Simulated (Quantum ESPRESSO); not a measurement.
## Near-edge structure at the B K edge of B2W (P6/mmm)

Aim: the near-edge shape at the B K edge of B2W (P6/mmm), and what the core hole does to it.

Method: X-ray absorption near-edge structure, plane-wave PAW PBE, one-electron final states by a Lanczos continued fraction, without spin-orbit coupling, in Quantum ESPRESSO 7.5.

## (1) The starting structure

It takes space group P6/mmm (No. 191, hexagonal). Conventional cell: a = 3.020 Å, b = 3.020 Å, c = 3.050 Å, α = 90.00°, β = 90.00°, γ = 120.00°. Nearest to W lie 12 B at 2.32 Å. Nearest to B lie 3 B at 1.74 Å and 6 W at 2.32 Å. Farther neighbours are not listed.

## (2) Ground state of the crystal

A plain self-consistent run shows whether there is a gap, which decides the set-up of the core-hole run.

The PAW data sets are made with ld1.x, with reconstruction data.

scf.in

```
&control
   calculation='scf', prefix='x', pseudo_dir='../pp', outdir='tmp', tprnfor=.true.
/
&system
   ibrav=0, nat=3, ntyp=3, nbnd=14
   ecutwfc=56, ecutrho=530
   occupations='smearing', smearing='mv', degauss=0.015
/
&electrons
   conv_thr=3.0e-08, electron_maxstep=120
   mixing_beta=0.5
/
ATOMIC_SPECIES
W 1.0 W.pbe-spn-kjpaw.UPF
B3 1.0 B.pbe-n-kjpaw.UPF
B 1.0 B.pbe-n-kjpaw.UPF
CELL_PARAMETERS angstrom
  3.02000000 0.00000000 0.00000000
  -1.51000000 2.61539672 0.00000000
  0.00000000 0.00000000 3.05000000
ATOMIC_POSITIONS crystal
W    0.00000000 0.00000000 0.00000000
B3   0.66666667 0.33333333 0.50000000
B    0.33333333 0.66666667 0.50000000
K_POINTS automatic
10 10 9 0 0 0
```

On the command line:

```sh
$ OMP_NUM_THREADS=1 mpirun --oversubscribe --bind-to none -np 4 pw.x -nk 4 -in scf.in > scf.out
```

What it wrote:

```text
     [... banner and references ...]
using ibrav=0 with symmetry is DISCOURAGED, use correct ibrav instead

     G-vector sticks info
     --------------------

     Using Slab Decomposition

     bravais-lattice index     =            0
     lattice parameter (alat)  =       5.7070  a.u.
     unit-cell volume          =     162.5702 (a.u.)^3
     number of atoms/cell      =            3
     number of atomic types    =            3
     number of electrons       =        20.00
     number of Kohn-Sham states=           14
     kinetic-energy cutoff     =      56.0000  Ry
     charge density cutoff     =     530.0000  Ry
     scf convergence threshold =      3.0E-08
     mixing beta               =       0.5000
     number of iterations used =            8  plain     mixing
     Exchange-correlation= SLA  PW   PBX  PBC
                           (   1   4   3   4   0   0   0)

     celldm(1)=   5.706973  celldm(2)=   0.000000  celldm(3)=   0.000000
     celldm(4)=   0.000000  celldm(5)=   0.000000  celldm(6)=   0.000000

     crystal axes: (cart. coord. in units of alat)
               a(1) = (   1.000000   0.000000   0.000000 )
               a(2) = (  -0.500000   0.866025   0.000000 )
               a(3) = (   0.000000   0.000000   1.009934 )

     reciprocal axes: (cart. coord. in units 2 pi/alat)
               b(1) = (  1.000000  0.577350 -0.000000 )
               b(2) = (  0.000000  1.154701  0.000000 )
               b(3) = (  0.000000 -0.000000  0.990164 )

     ../pp/W.pbe-spn-kjpaw.UPF
     Pseudo is Projector augmented-wave + core cor, Zval = 14.0
     Shape of augmentation charge: PSQ
     Using radial grid of 1273 points,  6 beta functions with:
                l(1) =   0
                l(2) =   0
                l(3) =   1
                l(4) =   1
                l(5) =   2
[...]
Q(r) pseudized with 0 coefficients

     ../pp/B.pbe-n-kjpaw.UPF
     Pseudo is Projector augmented-wave + core cor, Zval =  3.0
     Shape of augmentation charge: PSQ
     Using radial grid of 1059 points,  4 beta functions with:
[...]
Q(r) pseudized with 0 coefficients

     ../pp/B.pbe-n-kjpaw.UPF
     Pseudo is Projector augmented-wave + core cor, Zval =  3.0
     Shape of augmentation charge: PSQ
     Using radial grid of 1059 points,  4 beta functions with:
[...]
l(2) =   0
                l(3) =   1
                l(4) =   1
     Q(r) pseudized with 0 coefficients

     atomic species   valence    mass     pseudopotential
     W                14.00     1.00000     W ( 1.00)
     B3                3.00     1.00000     B ( 1.00)
     B                 3.00     1.00000     B ( 1.00)

     12 Sym. Ops. (no inversion) found

   Cartesian axes

     site n.     atom                  positions (alat units)
         1        W      tau(   1) = (   0.0000000   0.0000000   0.0000000  )
         2        B3     tau(   2) = (   0.5000000   0.2886751   0.5049669  )
         3        B      tau(   3) = (  -0.0000000   0.5773503   0.5049669  )

     number of k points=    70  Marzari-Vanderbilt smearing, width (Ry)=  0.0150
                       cart. coord. in units 2pi/alat
        k(    1) = (   0.0000000   0.0000000   0.0000000), wk =   0.0022222
        k(    2) = (   0.0000000   0.0000000   0.1100182), wk =   0.0044444
        k(    3) = (   0.0000000   0.0000000   0.2200364), wk =   0.0044444
        k(    4) = (   0.0000000   0.0000000   0.3300546), wk =   0.0044444
        k(    5) = (   0.0000000   0.0000000   0.4400729), wk =   0.0044444
[...]
k(   68) = (   0.3000000   0.5196152   0.2200364), wk =   0.0266667
        k(   69) = (   0.3000000   0.5196152   0.3300546), wk =   0.0266667
        k(   70) = (   0.3000000   0.5196152   0.4400729), wk =   0.0266667

     Dense  grid:    33487 G-vectors     FFT dimensions: (  45,  45,  45)

[...]
Davidson diagonalization with overlap
     ethr =  2.13E-03,  avg # of iterations =  2.1

     total energy              =    -783.15172727 Ry
     estimated scf accuracy    <       0.11882052 Ry

     iteration #  3     ecut=    56.00 Ry     beta= 0.50
     Davidson diagonalization with overlap
     ethr =  5.94E-04,  avg # of iterations =  2.1

     total energy              =    -783.17500485 Ry
     estimated scf accuracy    <       0.00116344 Ry

     iteration #  4     ecut=    56.00 Ry     beta= 0.50
     Davidson diagonalization with overlap
     ethr =  5.82E-06,  avg # of iterations =  4.7

     total energy              =    -783.17523315 Ry
     estimated scf accuracy    <       0.00019063 Ry

     iteration #  5     ecut=    56.00 Ry     beta= 0.50
     Davidson diagonalization with overlap
     ethr =  9.53E-07,  avg # of iterations =  2.5

     total energy              =    -783.17527548 Ry
     estimated scf accuracy    <       0.00000685 Ry

     iteration #  6     ecut=    56.00 Ry     beta= 0.50
     Davidson diagonalization with overlap
     ethr =  3.42E-08,  avg # of iterations =  1.9

     total energy              =    -783.17527625 Ry
     estimated scf accuracy    <       0.00000023 Ry

     iteration #  7     ecut=    56.00 Ry     beta= 0.50
     Davidson diagonalization with overlap
     ethr =  1.13E-09,  avg # of iterations =  2.2

     End of self-consistent calculation

          k = 0.0000 0.0000 0.0000 (  1177 PWs)   bands (ev):

   -52.3247 -16.6555 -16.3925 -16.3925   6.0890  16.5928  16.5928  16.7007
    19.0922  23.2786  23.2786  26.2493  26.2502  26.3121

          k = 0.0000 0.0000 0.1100 (  1165 PWs)   bands (ev):

   -52.3227 -16.7074 -16.3877 -16.3877   6.3455  16.0903  16.7673  16.7673
    19.5693  22.2505  22.2505  25.6358  25.6358  26.4310

          k = 0.0000 0.0000 0.2200 (  1154 PWs)   bands (ev):

   -52.3176 -16.8368 -16.3759 -16.3759   7.0719  14.7473  17.2878  17.2878
    20.6861  20.8330  20.8330  24.1800  24.1800  26.3097

          k = 0.0000 0.0000 0.3301 (  1130 PWs)   bands (ev):

   -52.3117 -16.9807 -16.3623 -16.3623   8.1514  13.1661  18.1438  18.1438
    19.7924  19.7924  22.1638  22.4580  22.4580  26.1773

          k = 0.0000 0.0000 0.4401 (  1142 PWs)   bands (ev):

   -52.3080 -17.0728 -16.3536 -16.3536   9.3346  11.7164  19.2541  19.2541
    19.3067  19.3067  20.8049  20.8049  23.4617  26.0937

[...]
k = 0.0000-0.5774 0.0000 (  1154 PWs)   bands (ev):

[...]
k = 0.0000-0.5774 0.1100 (  1146 PWs)   bands (ev):

[...]
k = 0.0000-0.5774 0.2200 (  1150 PWs)   bands (ev):

[...]
k = 0.0000-0.5774 0.3301 (  1162 PWs)   bands (ev):

[...]
k = 0.0000-0.5774 0.4401 (  1152 PWs)   bands (ev):

[...]
k = 0.3000 0.5196 0.2200 (  1157 PWs)   bands (ev):

   -52.2773 -16.8401 -16.7279 -16.7169  11.0980  12.0152  13.4532  17.0144
    17.2394  22.7792  24.4413  24.5161  28.7913  28.7920

          k = 0.3000 0.5196 0.3301 (  1150 PWs)   bands (ev):

   -52.2716 -16.8493 -16.8195 -16.7085  10.7954  11.7151  14.4297  16.7595
    16.8320  23.8478  25.6406  26.4352  27.5962  28.1507

          k = 0.3000 0.5196 0.4401 (  1148 PWs)   bands (ev):

   -52.2679 -16.9341 -16.8062 -16.6959  10.5665  11.5121  15.2857  16.5614
    16.6881  24.6322  26.6574  26.7961  27.2192  28.5105

     the Fermi energy is    22.8698 ev

!    total energy              =    -783.17527633 Ry
     total all-electron energy =    -32385.270325 Ry
     estimated scf accuracy    <       0.00000002 Ry
     smearing contrib. (-TS)   =       0.00012475 Ry
     internal energy E=F+TS    =    -783.17540108 Ry

     The total energy is F=E-TS. E is the sum of the following terms:
     one-electron contribution =      -2.95986493 Ry
     hartree contribution      =      17.36399937 Ry
     xc contribution           =     -46.45410954 Ry
     ewald contribution        =    -135.14257011 Ry
     one-center paw contrib.   =    -615.98285587 Ry

     convergence has been achieved in   7 iterations

     Forces acting on atoms (cartesian axes, Ry/au):

     atom    1 type  1   force =     0.00000000    0.00000000    0.00000000
     atom    2 type  2   force =     0.00000000    0.00000000    0.00000000
     atom    3 type  3   force =     0.00000000    0.00000000    0.00000000

     Total force =     0.000000     Total SCF correction =     0.000000

     XML data file, charge density, pseudopotentials, collected wavefunctions

=------------------------------------------------------------------------------=
   JOB DONE.
=------------------------------------------------------------------------------=
```

It took 5 s on 4 MPI ranks of Arm Neoverse V2, shared host; peak memory 0.09 GiB; 20 s of CPU time.

Absorbing atoms carry a label of their own (element plus a letter or digit), as the spectrum program needs them as separate species.

The mesh shows no gap, so the system is treated as a metal and the core electron is put at the Fermi level (neutral cell).

## (3) Spectrum without a core hole, B atom 2

This cheap baseline ignores the attraction of the hole: it shows the absorber's empty states as they are in the ground state.

The absorber has 3 B at 1.74 Å (trigonal planar, site symmetry -6m2).

xspectra.in

```
&input_xspectra
   calculation='xanes_dipole', edge='K'
   prefix='x', outdir='tmp', xiabs=2, xe0=22.8698
   xonly_plot=.false., x_save_file='xanes.sav'
   xniter=3000, xcheck_conv=20, xerror=0.005
   xcoordcrys=.false., xepsilon(1)=1, xepsilon(2)=0, xepsilon(3)=0
/
&plot
   xnepoint=413, xemin=-10, xemax=45, terminator=.true., cut_occ_states=.true.
   xgamma=0.4
/
&pseudos
   filecore='../B.wfc'
/
&cut_occ
   cut_desmooth=0.1, cut_stepl=0.05, cut_stepu=0.05, cut_ierror=1e-5
/
11 11 10 0 0 0
```

On the command line:

```sh
$ OMP_NUM_THREADS=1 mpirun --oversubscribe --bind-to none -np 4 xspectra.x -nk 4 -in xspectra.in > xspectra.out
```

What it wrote:

```text
     [... banner and references ...]
Reading input_file

     calculation: xanes_dipole

     xepsilon  [cartesian coordinates]:   1.000000   0.000000   0.000000

     xonly_plot: FALSE
        => complete calculation: Lanczos + spectrum plot

     filecore (core-wavefunction file): ../B.wfc

     main plot parameters:
        cut_occ_states: TRUE
        gamma_mode:  constant
        -> using xgamma [eV]:  0.40
        xemin [eV]: -10.00
        xemax [eV]:  45.00
        xnepoint:  413
        xe0 [eV]:  22.869800 (energy zero read in input file)

[...]
Results of STEP 1 successfully written in x_save_file
     x_save_file name:
     ->  xanes.sav
     x_save_file version:  2

     ... End STEP 1 ...

     ... Begin STEP 2 ...

     The spectrum is calculated using the following parameters:
        xe0 [eV]:   22.8698
        the occupied states are elimintate from the spectrum
        xemin [eV]: -10.00
        xemax [eV]:  45.00
        xnepoint:  413
        constant broadening parameter [eV]:    0.400
        Core level energy [eV]:  -188.0
         (from electron binding energy of neutral atoms in X-ray data booklet)

     Cross-section successfully written in xanes.dat

     ... End STEP 2 ...

                                END JOB XSpectra
```

Run time: 67 s. Hardware: 4 MPI ranks; peak memory 0.14 GiB; 4.4 min of CPU time.

The B K spectrum, B atom 2, no core hole (energy from the energy zero of the input (xe0, at the border of filled and empty states); intensity scaled to a mean of 1 over the first 20 eV; the points at xe0, where the cut of filled states can leave a spike, are interpolated; polarised curves are means over the symmetry-equivalent atoms):

```
E (eV)  isotropic  ε ⊥ c  ε ∥ c
  -2.0       0.04   0.04   0.04
  -1.5       0.05   0.05   0.05
  -1.0       0.07   0.07   0.07
  -0.5       0.12   0.13   0.11
   0.0       0.28   0.30   0.25
   0.5       0.45   0.48   0.39
   1.0       0.50   0.54   0.43
   1.5       0.58   0.63   0.50
   2.0       0.64   0.70   0.54
   2.5       0.64   0.64   0.62
   3.0       0.63   0.55   0.79
   3.5       0.57   0.50   0.70
   4.0       0.57   0.45   0.83
   4.5       0.66   0.46   1.04
   5.0       0.81   0.57   1.29
   5.5       0.88   0.57   1.50
   6.0       0.90   0.57   1.55
   6.5       0.93   0.59   1.62
   7.0       1.00   0.64   1.72
   7.5       1.00   0.71   1.59
   8.0       1.04   0.80   1.52
   8.5       1.05   0.90   1.34
   9.0       1.20   1.17   1.27
   9.5       1.36   1.46   1.17
  10.0       1.31   1.46   0.99
  10.5       1.31   1.53   0.88
  11.0       1.36   1.58   0.92
  11.5       1.37   1.54   1.02
  12.0       1.27   1.45   0.91
  12.5       1.21   1.39   0.83
  13.0       1.47   1.71   1.01
  13.5       1.56   1.77   1.12
  14.0       1.30   1.53   0.83
  14.5       1.15   1.31   0.82
  15.0       1.29   1.44   0.99
  15.5       1.50   1.63   1.24
  16.0       1.83   2.07   1.34
  16.5       1.90   2.22   1.24
  17.0       1.39   1.58   1.01
  17.5       1.02   1.13   0.80
  18.0       0.68   0.78   0.49
  18.5       0.55   0.62   0.40
  19.0       0.46   0.53   0.31
  19.5       0.38   0.44   0.28
  20.0       0.31   0.35   0.25
  20.5       0.28   0.31   0.23
  21.0       0.28   0.32   0.19
  21.5       0.31   0.33   0.27
  22.0       0.40   0.38   0.43
  22.5       0.54   0.46   0.68
  23.0       0.61   0.50   0.82
  23.5       0.59   0.50   0.79
  24.0       0.55   0.49   0.67
  24.5       0.60   0.52   0.75
  25.0       0.71   0.64   0.83
  25.5       0.81   0.77   0.89
  26.0       0.86   0.79   1.02
  26.5       0.86   0.78   1.00
  27.0       0.91   0.89   0.94
  27.5       0.96   0.95   0.98
  28.0       1.01   1.08   0.86
  28.5       0.95   1.02   0.81
  29.0       0.98   1.05   0.86
  29.5       0.80   0.82   0.76
  30.0       0.69   0.68   0.69
  30.5       0.59   0.58   0.61
  31.0       0.56   0.57   0.53
  31.5       0.56   0.54   0.59
  32.0       0.56   0.50   0.68
```

Main maxima below 24 eV (height): 1.9 eV (0.65), 9.5 eV (1.36), 11.6 eV (1.38), 13.4 eV (1.59), 16.3 eV (1.98) and 23.1 eV (0.61). A K edge sees empty p states on the absorber.

## (4) Another broadening

The final state's lifetime shortens with energy, so measured features broaden above the edge; the saved Lanczos coefficients are redrawn with a width that grows.

xspectra_plot.in

```
&input_xspectra
   calculation='xanes_dipole', edge='K'
   prefix='x', outdir='tmp', xiabs=2, xe0=22.8698
   xonly_plot=.true., x_save_file='xanes.sav'
   xniter=3000, xcheck_conv=20, xerror=0.005
   xcoordcrys=.false., xepsilon(1)=1, xepsilon(2)=0, xepsilon(3)=0
/
&plot
   xnepoint=413, xemin=-10, xemax=45, terminator=.true., cut_occ_states=.true.
   gamma_mode='variable', gamma_energy(1)=4, gamma_energy(2)=25, gamma_value(1)=0.3, gamma_value(2)=2.5
/
&pseudos
   filecore='../B.wfc'
/
&cut_occ
   cut_desmooth=0.1, cut_stepl=0.05, cut_stepu=0.05, cut_ierror=1e-5
/
11 11 10 0 0 0
```

On the command line:

```sh
$ OMP_NUM_THREADS=1 xspectra.x -in xspectra_plot.in > xspectra_plot.out
```

What it wrote:

```text
     [... banner and references ...]
Reading input_file
     -------------------------------------------------------------------------

     calculation: xanes_dipole

     xonly_plot: TRUE
        => only the spectrum plot

     main plot parameters:
        cut_occ_states: TRUE
        gamma_mode:  variable
        -> first, constant up to point ( 4.00, 0.30) [eV]
        -> then, linear up to point (25.00, 2.50) [eV]
        -> finally, constant up to xemax
        xemin [eV]: -10.00
        xemax [eV]:  45.00
        xnepoint:  413
[...]
xemin [eV]: -10.00
        xemax [eV]:  45.00
        xnepoint:  413
        energy-dependent broadening parameter:
         -> first, constant up to point ( 4.00, 0.30) [eV]
         -> then, linear up to point (25.00, 2.50) [eV]
         -> finally, constant up to xemax
        Core level energy [eV]:  -188.0
         (from electron binding energy of neutral atoms in X-ray data booklet)

     Cross-section successfully written in xanes.dat

     -------------------------------------------------------------------------
                                END JOB XSpectra
     -------------------------------------------------------------------------
[key lines of the parts left out:]
Fermi level [eV]:  23.2297
```

Run time: 17 s. Hardware: 1 MPI rank; peak memory 0.16 GiB.

With a Lorentzian half width 0.3 eV up to 4 eV, rising linearly to 2.5 eV at 25 eV, the maxima are 1.9 eV (0.71), 2.7 eV (0.69), 13.2 eV (1.34) and 15.8 eV (1.34).

## (5) Reference energy of the supercell

The photon energy needs a difference of total energies, so the cell and mesh of the coming hole run are first run without a hole.

scf.in

```
&control
   calculation='scf', prefix='x', pseudo_dir='../pp', outdir='tmp', tprnfor=.true.
/
&system
   ibrav=0, nat=18, ntyp=2, nbnd=74
   ecutwfc=56, ecutrho=530
   occupations='smearing', smearing='mv', degauss=0.015
/
&electrons
   conv_thr=1.8e-07, electron_maxstep=120
   mixing_beta=0.5
/
ATOMIC_SPECIES
W 1.0 W.pbe-spn-kjpaw.UPF
B 1.0 B.pbe-n-kjpaw.UPF
CELL_PARAMETERS angstrom
  0.00000000 5.23079344 0.00000000
  -4.53000000 -2.61539672 0.00000000
  0.00000000 0.00000000 6.10000000
ATOMIC_POSITIONS crystal
W    0.00000000 0.00000000 0.00000000
W    0.33333333 0.66666667 0.00000000
W    0.00000000 0.00000000 0.50000000
W    0.66666667 0.33333333 0.00000000
W    0.33333333 0.66666667 0.50000000
W    0.66666667 0.33333333 0.50000000
B    0.00000000 0.66666667 0.25000000
B    0.33333333 0.33333333 0.25000000
B    0.00000000 0.66666667 0.75000000
B    0.66666667 0.00000000 0.25000000
B    0.33333333 0.33333333 0.75000000
B    0.66666667 0.00000000 0.75000000
B    0.33333333 0.00000000 0.25000000
B    0.66666667 0.66666667 0.25000000
B    0.33333333 0.00000000 0.75000000
B    0.00000000 0.33333333 0.25000000
B    0.66666667 0.66666667 0.75000000
B    0.00000000 0.33333333 0.75000000
K_POINTS automatic
6 6 4 0 0 0
```

On the command line:

```sh
$ OMP_NUM_THREADS=1 mpirun --oversubscribe --bind-to none -np 4 pw.x -nk 4 -in scf.in > scf.out
```

What it wrote:

```text
     [... banner and references ...]
[banner, memory and clock lines left out]
Found identity + (  0.3333 -0.3333  0.0000) symmetry
     This is a supercell, fractional translations are disabled
     using ibrav=0 with symmetry is DISCOURAGED, use correct ibrav instead

     G-vector sticks info

     bravais-lattice index     =            0
     lattice parameter (alat)  =       9.8848  a.u.
     unit-cell volume          =     975.4212 (a.u.)^3
[...]
atom    3 type  1   force =     0.00000000    0.00000000    0.00000000
[...]
atom   17 type  2   force =    -0.00000021    0.00000012    0.00000084
     atom   18 type  2   force =     0.00000021    0.00000012    0.00000084

     Total force =     0.000003     Total SCF correction =     0.000046
     SCF correction compared to forces is large: reduce conv_thr to get better values

     XML data file, charge density, pseudopotentials, collected wavefunctions
[key lines of the parts left out:]
!    total energy              =   -4699.04876023 Ry
the Fermi energy is    22.8816 ev
convergence has been achieved in  11 iterations
```

Wall time 81 s (4 MPI ranks); peak memory 0.38 GiB; 5.4 min of CPU time.

Reference energy: -2643744.259 eV with the cores included.

[end of part 1 of 4]

[Banner, clock and machine lines of the logs are left out without a mark of their own.]

[Logs are printed without paths, hosts, clocks, repeated set-up lines and the standing remarks that a program may print on its own settings, such as how far it seeks lower states.]

[Hosts, paths, dates, database ids (printed as entryN), source tags and the programs' standing remarks are cut or masked in the printed files.]

[Lists of maxima count a maximum above −3 eV only where it reaches 4 % of the highest in the window and stands out from its surroundings by 2 % of it (1.5 % where it reaches 55 %); shoulders and weaker maxima are passed over, and of the rest the first, up to two pre-edge ones and the few strongest are named.]
